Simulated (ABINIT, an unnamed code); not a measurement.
# Do two plane-wave codes agree on CaSe (Fm-3m)?, part 2 of 2

Aim: repeat a many-body step on CaSe (Fm-3m) in a second program.

ABINIT 10.8.3 and the unnamed code; LDA and many-body steps on it, plane waves. Known limits of the many-body steps: not at the basis limit; no spin-orbit coupling; coarse k mesh.

So far. Step 4 (ABINIT, norm-conserving, Godby-Needs plasmon pole): The gap on the mesh goes from 1.87 eV to 3.24 eV, a correction of +1.36 eV. Step 5 (unnamed code, norm-conserving, Godby-Needs plasmon pole): Against G0W0 in ABINIT (4×4×4 mesh, 79 bands, screening to 141.5 eV, Godby-Needs plasmon pole), the gap moves by +0.010 eV.

The database entry behind the starting cell differs from later determinations by our own check (0.1 to 0.3 % short, probably kX units), so it need not match the best structure at ambient conditions.

### 6. The unnamed code, PAW, contour deformation

This step: G0W0 on LDA, plane waves, PAW.

input.yaml

```yaml
crystal:
  lattice:
    - [0.0, 2.956, 2.956]
    - [2.956, 0.0, 2.956]
    - [2.956, 2.956, 0.0]
  atoms:
    - { symbol: Ca, position: [0.0, 0.0, 0.0] }
    - { symbol: Se, position: [0.5, 0.5, 0.5] }
kpoints:
  mp_grid: { grid: [4, 4, 4] }
hamiltonian:
  xc: lda
scf:
  occupations: { method: fixed }
gw:
  n_empty_bands: 62
  ecut_chi: 141.5
  qp_bands: [v2, c2]
  qp_kpoints: [[0.0, 0.0, 0.0], [0.5, 0.5, 0.0]]
  screening: { model: contour_deformation }
```

Run with:

```sh
$ dft run input.yaml --threads 4 --pin off --max-ram 7372MiB --backend cpu --events-out ev --progress --plain --runs-dir out
```

Numbers of over 12 decimals in the logs are rounded to 6 here.

The program printed:

```text
[...]
Crystal: 2 atoms, lattice volume = 51.659 Å³
Basis set: ecut = 420 eV, 965 PW (Γ)
Bands: 17, of which v1, the nominal top of the filled ones, is band 13 counted from 1 (12 counted from 0)
Symmetry: 48 space group operations
[...]
k-points: 8 of 64
[...]
SCF iter   1: F=—  HF=-7160.043019 eV  |F-HF|=—  |Δ(HF+E_count)|=         —  Δρ=4.69e-3  dr2=5.38e-3  ethr=1.77e-3  ⟨swp⟩=4.1  Hψ=658  notcnv=0  defer=6
[...]
SCF iter   6: F=-7160.041699 eV  HF=-7160.041700 eV  |F-HF|=4.83e-9  |Δ(HF+E_count)|=   2.14e-8  Δρ=2.39e-6  dr2=3.92e-9  ethr=3.06e-10  ⟨swp⟩=3.2  Hψ=623  notcnv=0
SCF 1 converged in 6 iterations: F = -7160.041699 eV  dr2 = 3.92e-9
[...]
NSCF: frozen V_eff on 8 k-points
G₀W₀ screening: q 1/8
[... further progress lines ...]
[...]
SCF converged after 6 iterations
Free energy (F): -7160.041699 eV
[...]
Internal energy: -7160.041699 eV  (E = F + TS)
E sigma→0 (E₀):  -7160.041699 eV
Fermi energy:    6.840303 eV
[...]
--- Band table (eV; the first three rows and the last of 8) ---
  k-point 0: bands = [... 9 lower, -5.0312, 6.8403, 6.8403, 6.8403, 9.9266, 10.3823, 10.3823, 10.3823]
  k-point 1: bands = [... 9 lower, -4.7003, 4.7810, 6.1194, 6.1194, 10.3895, 11.1139, 11.1139, 12.3979]
  k-point 2: bands = [... 9 lower, -4.3296, 3.4924, 5.6141, 5.6141, 11.2043, 12.1529, 12.1789, 12.1789]
  k-point 7: bands = [... 9 lower, -4.3633, 4.8274, 4.8274, 5.1272, 11.0901, 11.0901, 11.9320, 12.4382]
--- G₀W₀: contour deformation, 6 samples at zero and on the imaginary axis and 2 off it, 64 q-points, 62 empty bands' worth ---
[...]
0    12      6.8403   -17.5891     1.9512   -15.2107  0.7696     6.4105     6.4131  root
     0    13      6.8403   -17.5891     1.9512   -15.2107  0.7696     6.4105     6.4131  root
     0    14      9.9266    -6.9844    -3.9171   -11.7792  0.7981    10.8157    10.8043  root
     0    15     10.3823    -6.6078    -4.7983   -12.9900  0.7727    12.0217    11.9662  root
     6    12      5.8954   -17.1525     2.2439   -14.3634  0.7610     5.3451     5.3502  root
     6    13      5.8954   -17.1525     2.2439   -14.3634  0.7610     5.3451     5.3502  root
     6    14      8.7031    -5.7013    -3.9838   -10.8018  0.7914     9.8393     9.8196  root
     6    15     11.6752    -6.1889    -4.2184   -11.2742  0.7901    12.5551    12.5420  root
```

The job ended after 2.9 s (4 threads of Arm Neoverse V1, shared host; peak memory 0.31 GiB; 9.9 s of CPU time).

This step gave:

| Property | Result |
| --- | --- |
| G0W0 gap on the points computed | 3.407 eV |
| starting gap on the mesh | 1.863 eV |
| Z at the valence top | 0.7696 |
| Z at the conduction bottom | 0.7914 |
| k of the valence top | 0, 0, 0 |
| k of the conduction bottom | 0, -0.5, -0.5 |
| gap by the linearised equation | 3.429 eV |

Against G0W0 in ABINIT (4×4×4 mesh, 79 bands, screening to 141.5 eV, Godby-Needs plasmon pole), the gap moves by +0.169 eV.

### 7. The unnamed code, norm-conserving, contour deformation

This step: G0W0 on LDA, plane waves, norm-conserving pseudopotentials.

input.yaml, as its differences from that of step 6:

```diff
@@ -12,2 +12,3 @@
   xc: lda
+  pseudopotentials: { kind: nc, accuracy: stringent }
 scf:
@@ -20 +21,4 @@
   screening: { model: contour_deformation }
+  pair_densities: pseudo
+basis:
+  ecutwfc: 1306.15
```

The program printed:

```text
[...]
Crystal: 2 atoms, lattice volume = 51.659 Å³
Basis set: ecut = 1306.15 eV, 5577 PW (Γ)
Bands: 21, of which v1, the nominal top of the filled ones, is band 17 counted from 1 (16 counted from 0)
Symmetry: 48 space group operations
[...]
k-points: 8 of 64
[...]
0    18     10.5929    -6.3309    -3.8814   -11.0107  0.7983    11.4007    11.3914  root
     0    19     11.0469    -6.1519    -4.7009   -12.3059  0.7727    12.5453    12.5001  root
     6    16      6.5626   -16.4030     2.2483   -13.6459  0.7613     6.0494     6.0538  root
     6    17      6.5626   -16.4030     2.2483   -13.6459  0.7613     6.0494     6.0538  root
     6    18      9.3689    -5.4081    -3.9382   -10.3876  0.7914    10.4270    10.4102  root
     6    19     12.3437    -5.3695    -4.2215   -10.4213  0.7903    13.1859    13.1739  root
[key lines of the parts left out:]
SCF converged after 9 iterations
Free energy (F): -10348.667064 eV
Fermi energy:    7.507235 eV
```

Run time: 7.4 s. Hardware: 4 threads; peak memory 0.47 GiB.

This step gave:

* G0W0 gap on the points computed: 3.266 eV
* starting gap on the mesh: 1.862 eV
* k of the valence top: 0, 0, 0
* k of the conduction bottom: 0, -0.5, -0.5
* gap by the linearised equation: 3.284 eV

Against G0W0 in the unnamed code (4×4×4 mesh, 75 bands, screening to 141.5 eV, contour deformation), the gap moves by −0.141 eV.

### 8. Side by side

Times are wall times on the hardware named with each run, good to a factor of about two. A run's time includes the screening step that it read.

```
                                              run   mesh  bands  screening cutoff (eV)  DFT gap (eV)  gap on the mesh (eV)  direct (eV)  ε∞ used   time
ABINIT, norm-conserving, Godby-Needs plasmon pole  4×4×4     79                  141.5         1.874                 3.238        4.250     6.27      -
unnamed code, norm-conserving, Godby-Needs plasmon pole  4×4×4     79                  141.5         1.862                 3.248            -     6.29  7.3 s
                unnamed, PAW, contour deformation  4×4×4     75                  141.5         1.863                 3.407            -     6.29  2.9 s
    unnamed, norm-conserving, contour deformation  4×4×4     79                  141.5         1.862                 3.266            -     6.29  7.4 s
```

### 9. Summary of results

```yaml
abinit_norm_conserving_godby_needs_plasmon_pole: 3.238 eV
dft_norm_conserving_godby_needs_plasmon_pole: 3.248 eV
dft_paw_contour_deformation: 3.407 eV
dft_norm_conserving_contour_deformation: 3.266 eV
known_limits: not at the basis limit; no spin-orbit coupling; coarse k mesh
```

unnamed code, norm-conserving, Godby-Needs plasmon pole lies +0.010 eV from ABINIT, norm-conserving, Godby-Needs plasmon pole; the starts differ by −0.012 eV and the shifts by +0.022 eV. The unnamed code solves the quasiparticle equation for its root while ABINIT linearises it; linearised, the unnamed code gives 3.255 eV, +0.017 eV from ABINIT. The unnamed code, PAW, contour deformation lies +0.169 eV from ABINIT, norm-conserving, Godby-Needs plasmon pole; the starts differ by −0.011 eV and the shifts by +0.180 eV. The unnamed code solves the quasiparticle equation for its root while ABINIT linearises it; linearised, the unnamed code gives 3.429 eV, +0.191 eV from ABINIT. The unnamed code, norm-conserving, contour deformation lies +0.028 eV from ABINIT, norm-conserving, Godby-Needs plasmon pole; the starts differ by −0.012 eV and the shifts by +0.040 eV. The unnamed code solves the quasiparticle equation for its root while ABINIT linearises it; linearised, the unnamed code gives 3.284 eV, +0.046 eV from ABINIT. Rows with PAW differ in potentials and in the treatment of core-valence exchange; only pairs with norm-conserving files and the same frequency model test the programs themselves. The unnamed code builds its density on the GW mesh itself and its time holds the whole chain; ABINIT read a density from a denser mesh. Bands and cutoff are finite, so the gap is not at the basis limit. The miss can reach some tenths of an eV and take either sign; the mesh is an error of its own. In the G0W0 runs levels were corrected at 2 k points alone, so a gap called «on the mesh» is the least over those, and an edge elsewhere would be missed. The 4×4×4 mesh is coarse for this cell (its supercell is 17 Å along the shortest edge). The RPA ε∞ on it, from the LDA start, is 6.29; such meshes misread the long-range screening, most where the gap is narrow. The many-body steps are scalar-relativistic: spin-orbit coupling is not in them.

[Paths, hosts, dates, memory and timing lines, banners, echoed tables and standing remarks are left out of the program output.]

[Logs are printed without paths, hosts, clocks, repeated set-up lines and the standing remarks that a program may print on its own settings, such as how far it seeks lower states.]

[Runs of the session that timed out or met a known fault of the program may be left out.]

[Hosts, paths, dates, database ids (printed as entryN), source tags and the programs' standing remarks are cut or masked in the printed files.]

[G0W0 gaps are taken among the corrected bands and points alone; a level outside them can change the order at an edge.]

[Where the unnamed code stands beside ABINIT at settings called matched, ABINIT's density can come from a denser mesh and the files from another edition; pairs whose starting gaps differed by over 0.03 eV were left out, so agreement reads better than it is.]
